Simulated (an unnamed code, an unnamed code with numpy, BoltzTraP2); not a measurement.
## CdS (Greenockite): |S| of holes against n = N_ionised, fitted and tested on a withheld row

The database entry behind the starting cell differs from later determinations by our own check (about 0.35 % long), so it need not match the best structure at ambient conditions.

System: CdS (Greenockite), 2 Cd and 2 S in the cell, space group P6_3mc. Cell as run: a = 4.150, b = 4.150, c = 6.737 Å, angles 90.0, 90.0, 120.0°, 4 atoms. From the study “CdS (Greenockite): polar coupling, polarons and model mobilities”.

Method: DFT PBEsol, scalar-relativistic, plane waves, PAW (unnamed code). Settings shared by all rows: cutoff 420 eV. The relaxation-time mobilities include in-scattering, computed again from the inputs after a first pass without it. The continuum model cannot tell whether a carrier traps itself on a few atoms, as holes do in many halides and oxides. Two models stand side by side: the polaron model dresses the carrier and counts polar modes alone, while the relaxation-time model keeps the bare mass and adds acoustic and impurity scattering, so their mobilities need not agree. Hellwarth's formula also reads low where kT is well under the phonon energy, by about 3kT/2ħω. These are closed-form models on parabolic, isotropic bands, good for trends.

Parabolic valleys; elastic rates added, polar scattering with in-scattering (Rode's ladder).

Computed values, one withheld:

```
n = N_ionised (cm⁻³)  |S| of holes (μV/K)
            1.000e15                 1141
            1.000e16                  943
            1.000e17                  748
            1.000e18                  562
            1.000e19                    ?
            1.000e20                  194
```

Q: Fit the rows given and predict the |S| of holes at n = N_ionised = 1.000e19 cm⁻³.

**Law.** For a non-degenerate semiconductor the Seebeck coefficient moves by (k/e) ln 10 = 198 μV/K for each decade of carriers, a straight line in log10 n. Only rows with |S| over 200 μV/K (a picked bound, near the onset of degeneracy) and past any maximum of |S| are used. In symbols, S = c0 + c1 log10 n, with |S| of holes in μV/K.

**Fit.** Least squares on 4 rows: the means are 16.5 for log10 n and 848.5 for the value; the sums about the means are Sxx = 5 and Sxy = -966. So c1 = Sxy/Sxx = -193.2 and c0 = 848.5 − c1 × 16.5 = 4036.3.

| n = N_ionised (cm⁻³) | log10 n | computed | fit | computed − fit |
| --- | --- | --- | --- | --- |
| 1.000e15 | 15 | 1141 | 1138.3 | 2.7 |
| 1.000e16 | 16 | 943 | 945.1 | -2.1 |
| 1.000e17 | 17 | 748 | 751.9 | -3.9 |
| 1.000e18 | 18 | 562 | 558.7 | 3.3 |

The slope is -193 μV/K a decade, 97 % of the non-degenerate 198.

**Prediction.** At n = N_ionised = 1.000e19 cm⁻³, log10 n = 19, so the law predicts 365.5 μV/K. The computed value is 381 μV/K, 15.5 above the prediction (4.2 % of it). The row lies beyond the fitted rows, so this is an extrapolation. The miss is 5 times the rms residual of the fit, 3.1.

So the prediction fails: the law follows the fitted rows but not this one.

Wall times in the study that this comes from, which may hold more runs than are used here (PBEsol, CdS, 4 atoms), all on 4 threads of Intel Xeon Platinum 8259CL at 2.50GHz (Skylake/Cascade Lake), shared host:

| program | run | k-mesh | cutoff | dense mesh | runs | wall time |
| --- | --- | --- | --- | --- | --- | --- |
| unnamed code | SCF | 6×6×4 | 420 eV | – | 1 | 8.5 s |
| unnamed code | relaxation of atoms | 9×9×4 | 420 eV | – | 1 | 13 s |
| unnamed code | SCF, dense-mesh levels and bands, from a saved state | 9×9×4 | 420 eV | 18×18×10 | 1 | 15 s |
| unnamed code | SCF and states at listed k-points, from a saved state | 9×9×4 | 420 eV | – | 1 | 7.7 s |
| BoltzTraP2 | BoltzTraP2 interpolation and integration | – | – | 18×18×10 | 1 | 7.9 s |
| unnamed code | relaxation of atoms and states at listed k-points | 6×6×4 | 420 eV | – | 6 | 3.5 to 8.6 s each |
| unnamed code | DFPT phonons | 9×9×4 | 420 eV | – | 1 | 90 s |

[Launcher and loader lines and one remark on files are left out of these logs.]

[Logs are printed without paths, hosts, clocks, repeated set-up lines and the standing remarks that a program may print on its own settings, such as how far it seeks lower states.]

[Hosts, paths, dates, database ids (printed as entryN), source tags and the programs' standing remarks are cut or masked in the printed files.]
